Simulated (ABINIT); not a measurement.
A series of runs on Diamond (Fd-3m, 2 atoms a cell).

```xyz
2
Lattice="0.0000 1.7834 1.7834 1.7834 0.0000 1.7834 1.7834 1.7834 0.0000" Properties=species:S:1:pos:R:3 pbc="T T T"
C     0.0000    0.0000    0.0000
C     0.8917    0.8917    0.8917
```

The cell and positions come from the Crystallography Open Database and are kept as given unless a step says otherwise.

One G0W0 run on LDA (8×8×8 mesh, 66 bands, screening to 244.9 eV, Godby-Needs plasmon pole) corrected all points of the mesh. The rows give the highest filled level at some of them and its correction, each set counted from its own valence top. Program: ABINIT 10.8.3.

| k point | LDA level (eV) | correction (eV) |
| --- | --- | --- |
| (-0.250, 0.500, 0.250) | -8.379 | -0.391 |
| (0.500, 0.375, 0.125) | -5.967 | -0.306 |
| (-0.375, 0.375, 0.000) | -5.379 | -0.303 |
| (0.500, 0.250, 0.125) | -4.087 | -0.238 |
| (0.375, 0.250, 0.125) | -2.88 | -0.189 |
| (0.125, 0.000, 0.000) | -0.6531 | -0.015 |

Q: Fit the values against the LDA level by a straight line and predict the withheld point, (-0.250, 0.125, 0.000) (LDA level = -1.842). How good is the prediction?

Least squares: the means are x = -4.558 and y = -0.240 eV; Σ(x − x̄)(y − ȳ) = 1.686 and Σ(x − x̄)² = 35.55, so the slope is 0.04743.

correction: -0.024 +0.0474 x eV, with an r.m.s. residual of 0.027 eV. It predicts -0.111 eV; the run gave -0.114 eV, a miss of −0.003 eV, 1 % of the range of the series. The miss is well under the scatter of the fit, which is partly luck.

A rigid shift has slope zero. Here the highest filled band is stretched by 4.7 %, and over these points the correction spans 0.38 eV.

Limits: not at the basis limit.

Wall times in the study that this comes from, which may hold more runs than are used here (ABINIT, LDA, C, 2 atoms, cutoff 37 Ha), all on 8 MPI ranks of Arm Neoverse N1, shared host:

| run | k-mesh | bands | screening cutoff | frequencies | wall time |
| --- | --- | --- | --- | --- | --- |
| SCF | 10×10×10 | – | – | – | 3.5 s |
| states at fixed density | 8×8×8 | 74 | – | – | 8.1 s |
| screening | 8×8×8 | 66 | 9 Ha | plasmon pole | 77 s |
| G0W0 self-energy | 8×8×8 | 66 | 9 Ha | plasmon pole | 9.4 min |

Each time is that of one step. Some steps read the files of earlier runs, which need not all be listed here.

[Paths, hosts, dates, memory and timing lines, banners, echoed tables and standing remarks are left out of the program output.]

[Logs are printed without paths, hosts, clocks, repeated set-up lines and the standing remarks that a program may print on its own settings, such as how far it seeks lower states.]

[Runs of the session that timed out or met a known fault of the program may be left out.]

[Hosts, paths, dates, database ids (printed as entryN), source tags and the programs' standing remarks are cut or masked in the printed files.]

[G0W0 gaps are taken among the corrected bands and points alone; a level outside them can change the order at an edge.]

[Where the unnamed code stands beside ABINIT at settings called matched, ABINIT's density can come from a denser mesh and the files from another edition; pairs whose starting gaps differed by over 0.03 eV were left out, so agreement reads better than it is.]
